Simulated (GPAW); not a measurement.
# Core-hole calculation of the K K edge in KBiO3 (Pm-3m), part 3 of 3

What does one-electron theory with a core hole give for the K K edge of KBiO3 (Pm-3m)?

GPAW 26.7.0; X-ray absorption from dipole matrix elements to empty bands, plane-wave PAW LDA.

So far. Step 5 (Spectrum with XCH, K atom 2): The total-energy difference is 3608.62 eV. One term is added: -19.73 eV, since the hole is spin-paired here and a spin-polarised one costs that much less in the free atom (computed apart). The photon energy is then 3588.89 eV. The tabulated edge of the element is 3608.4 eV. The functional leaves an error in such absolute values: in the free atom LDA prices this hole 11.1 eV below PBE (computed apart), and PBE is itself good to a few eV.

### 8. Spectrum with XCH, K atom 2

A smaller cell brings the holes closer; here they are 4.3 Å apart.

Changed against the first core-hole run: supercell atoms from 10 to 5.

The input, xas.py:

```python
import numpy as np
from ase import Atoms
from ase.parallel import parprint, paropen
from gpaw import GPAW, PW, FermiDirac, Mixer, MixerDif, setup_paths
from gpaw.test import gen
setup_paths.insert(0, '.')
gen('K', name='fch1s', xcname='LDA', corehole=(1, 0, 1), write_xml=True)
from gpaw.mpi import world
world.barrier()

atoms = Atoms('BiKO3',
    cell=[[4.284204, 0, 0],
     [0, 4.284204, 0],
     [0, 0, 4.284204]],
    scaled_positions=[[0.5, 0.5, 0.5],
     [0, 0, 0],
     [0, 0.5, 0.5],
     [0.5, 0, 0.5],
     [0.5, 0.5, 0]],
    pbc=True)
atoms.calc = calc = GPAW(legacy_gpaw=True, mode=PW(500, force_complex_dtype=True), xc='LDA', setups={1: 'fch1s'},
    kpts={'size': (5, 5, 5), 'gamma': True}, occupations=FermiDirac(0.1),
    charge=-1, mixer=Mixer(0.1, 5, 50), maxiter=150,
    convergence={'density': 0.0001, 'eigenstates': 1e-6}, txt='scf.txt')
energy = atoms.get_potential_energy() + calc.get_reference_energy()
ef = calc.get_fermi_level()
out = dict(energy=energy, fermi=ef, forces=atoms.get_forces().tolist())
parprint(f'all-electron energy {energy:.4f} eV, Fermi level {ef:.4f} eV')
ev = np.array([[calc.get_eigenvalues(k, s) for k in range(len(calc.get_ibz_k_points()))] for s in range(calc.get_number_of_spins())])
out['homo'], out['lumo'], out['counts'] = ev[ev < ef].max(), ev[ev > ef].min(), sorted(set((ev < ef).sum((0, 2)).tolist()))
out['filled'] = (ev[:, 0] < ef).sum(1).tolist()

from ase.units import Ha
from gpaw.xas import dipole_matrix_elements
nb = int(calc.get_number_of_electrons() / 2) + 50
top, nb = nb, nb + 8 + nb // 12
nscf = calc.fixed_density(kpts={'size': (7, 7, 7), 'gamma': True}, nbands=nb,
    convergence={'bands': top, 'eigenstates': 1e-5}, maxiter=60, txt='nscf.txt')
cell = atoms.cell.array
ops = [cell.T @ U.T @ np.linalg.inv(cell.T) for U in nscf.wfs.kd.symmetry.op_scc]
E = np.arange(-6, 34, 0.1)
fwhm = np.interp(E, [4, 25], [0.9, 3.5])
Y, X, zero, highest = 0, 0, 1e9, 1e9
for spin in range(nscf.get_number_of_spins()):
    wfs = nscf.wfs
    A = dipole_matrix_elements(wfs.setups[1])
    eps = np.zeros((wfs.kd.nibzkpts, nb))
    d = np.zeros((3, A.shape[1], wfs.kd.nibzkpts, nb), complex)
    for kpt in wfs.kpt_u:
        if kpt.s == spin and 1 in kpt.P_ani:
            eps[kpt.k] = kpt.eps_n * Ha
            d[:, :, kpt.k] = (kpt.weight * wfs.nspins / 2) ** 0.5 * np.inner(A, kpt.P_ani[1])
    world.sum(eps)
    world.sum(d)
    T = np.einsum('amkn,bmkn->abkn', d, d.conj()).real
    T = sum(np.einsum('ai,ijkn,bj->abkn', R, T, R) for R in ops) / len(ops)
    empty = eps > ef
    zero, highest = min(zero, eps[empty].min()), min(highest, eps[:, top - 1].min())
    lines = [(eps, T, empty)] if spin == 0 else lines + [(eps, T, empty)]
for eps, T, empty in lines:
    f = np.einsum('aakn->akn', T).reshape(3, -1)
    x = eps.ravel() - zero
    w = np.interp(x, E, fwhm) / 2.35482
    g = np.exp(-0.5 * ((E[:, None] - x) / w) ** 2) / (w * (2 * np.pi) ** 0.5)
    Y = Y + (f * empty.ravel()) @ g.T
    X = X + (f * ~empty.ravel()) @ g.T
out.update(E=E.round(2).tolist(), xas=Y.tolist(), xes=X.tolist(), zero=zero, valid=highest - zero, nk=len(eps), nb=nb)
for i in range(0, len(E), 10):
    parprint(f'{E[i]:7.2f}', *(f'{v:10.3e}' for v in Y[:, i]))
import json
with paropen('out.json', 'w') as f:
    json.dump(out, f)
```

On the command line:

```
> OMP_NUM_THREADS=1 mpirun -n 2 gpaw python xas.py
```

Numbers of over 12 decimals in the logs are rounded to 6 here.

Log:

```text
Input parameters:
  charge: -1
  convergence: {density: 0.0001,
                eigenstates: 1e-06}
  kpts: {gamma: True,
         size: (5, 5, 5)}
  maxiter: 150
  mixer: {backend: pulay,
          beta: 0.1,
          method: separate,
          nmaxold: 5,
          weight: 50}
  mode: {ecut: 500.0,
         force_complex_dtype: True,
         name: pw}
  occupations: {fixmagmom: False,
[...]
*p    :    -0.291340
*d    :     0.000000
--------------------------------

Diagonalizing with gridspacing h=0.050

state   all-electron     PAW
-------------------------------
3s:      -1.923222    -1.923900
3p:      -1.291340    -1.292876
*d:                   -0.316348
*f:                   -0.033378
-------------------------------
all-electron energy -603382.4313 eV, Fermi level 6.4647 eV
[...]
32.00  1.153e-06  1.153e-06  1.153e-06
  33.00  1.198e-06  1.198e-06  1.198e-06
[key lines of the parts left out:]
Converged after 15 iterations.
Dipole moment: (0.000000, 0.000000, 0.000000) |e|*Ang
Free energy:    -38.899282
Fermi level: 6.46474
```

The job ended after 27 s (2 MPI ranks of Arm Neoverse V2, shared host; peak memory 0.25 GiB).

These settings depart from the first run's and aren't meant as converged.

Against the first run the r.m.s. difference is 59 %. A shift of -1.2 eV leaves 29 %. The highest intensity below 24 eV goes from 9.2 eV (3.82) to 8.2 eV (5.11).

```csv
E (eV),first run,this run
-2.0,0.00,0.00
-0.5,0.00,0.00
1.0,0.00,0.00
2.5,0.00,0.18
4.0,0.25,0.37
5.5,0.71,0.97
7.0,1.62,2.14
8.5,3.12,4.83
10.0,3.20,0.79
11.5,1.51,0.22
13.0,0.34,0.67
14.5,0.38,0.72
16.0,0.59,0.70
17.5,0.76,0.72
19.0,0.71,0.80
20.5,0.83,1.03
22.0,1.43,1.00
23.5,1.50,1.05
25.0,1.12,1.47
26.5,1.26,1.62
28.0,1.44,1.30
29.5,1.34,1.17
```

### 9. What the core hole does

Both curves are counted from their own zero, so only the shift of weight within the empty states shows.

```csv
E (eV),no hole,XCH
-2.0,0.00,0.00
-1.0,0.00,0.00
0.0,0.00,0.00
1.0,0.00,0.00
2.0,0.00,0.00
3.0,0.00,0.01
4.0,0.00,0.25
5.0,0.01,0.43
6.0,0.12,1.11
7.0,0.36,1.62
8.0,0.63,2.23
9.0,0.80,3.76
10.0,0.95,3.20
11.0,1.85,2.13
12.0,3.47,0.95
13.0,4.20,0.34
14.0,2.71,0.31
15.0,1.03,0.45
16.0,0.69,0.59
17.0,0.87,0.72
18.0,0.95,0.77
19.0,0.89,0.71
20.0,0.82,0.73
21.0,0.76,1.01
22.0,0.74,1.43
23.0,0.89,1.59
24.0,1.20,1.36
25.0,1.45,1.12
26.0,1.48,1.16
27.0,1.40,1.35
28.0,1.38,1.44
29.0,1.44,1.37
30.0,1.48,1.33
31.0,1.45,1.39
32.0,1.42,1.46
```

With each curve scaled to its own mean, the area from −2 to 6 eV with the hole is 1.2 against 0.1, and the centre of weight from −1 to 20 eV moves by -2.6 eV: the hole pulls the absorber's empty states down.

### 10. Results

```yaml
absorber_and_edge: K K, atom 2 of the ground-state input (counted from 1)
surroundings: 12 O at 3.03 Å (cuboctahedral, site symmetry m-3m)
highest_intensity_below_24_ev: 9.2 eV above the zero, height 3.82
photon_energy_of_the_zero_with_the_added_terms: 3588.9 eV (raw 3608.6 eV; LDA puts this hole about 11 eV below PBE, itself good to a few eV)
```

**Reading.** The K K edge of atom 2, with 12 O at 3.03 Å (cuboctahedral, site symmetry m-3m), has its highest intensity of the first 24 eV at 9.2 eV above the zero, near 3598 eV in photon energy (LDA puts this hole about 11 eV below PBE, itself good to a few eV), 3.8 times the mean level of the first 20 eV (Gaussian full width 0.9 eV up to 4 eV, rising linearly to 3.5 eV at 25 eV). With each curve scaled to its own mean, the area from −2 to 6 eV with the hole is 1.2 against 0.1, and the centre of weight from −1 to 20 eV moves by -2.6 eV: the hole pulls the absorber's empty states down. Changing the core hole from full to half alters the shape by 75 % r.m.s., so the choice matters here. A cell with holes 4.3 Å apart changes the curve by 59 % r.m.s. (29 % after the best shift). 1 further run of this session is left out of this account as redundant. The unit cell's mesh shows no gap over 0.35 eV. That is right for a metallic compound; for a small-gap or correlated insulator it would be the fault of the functional or of the assumed magnetic order, and the hole would be screened too well. The holes are only 6.1 Å apart, so the shape is probably not converged with cell size; no larger cell was run here. Lifetime broadening is put in by hand, and intensities beyond about 20 eV depend on it and on the partial waves. The structure is a computed Materials Project entry and may be a hypothetical form.

[Banner, clock and machine lines of the logs are left out without a mark of their own.]

[Logs are printed without paths, hosts, clocks, repeated set-up lines and the standing remarks that a program may print on its own settings, such as how far it seeks lower states.]

[Hosts, paths, dates, database ids (printed as entryN), source tags and the programs' standing remarks are cut or masked in the printed files.]

[Lists of maxima count a maximum above −3 eV only where it reaches 4 % of the highest in the window and stands out from its surroundings by 2 % of it (1.5 % where it reaches 55 %); shoulders and weaker maxima are passed over, and of the rest the first, up to two pre-edge ones and the few strongest are named.]
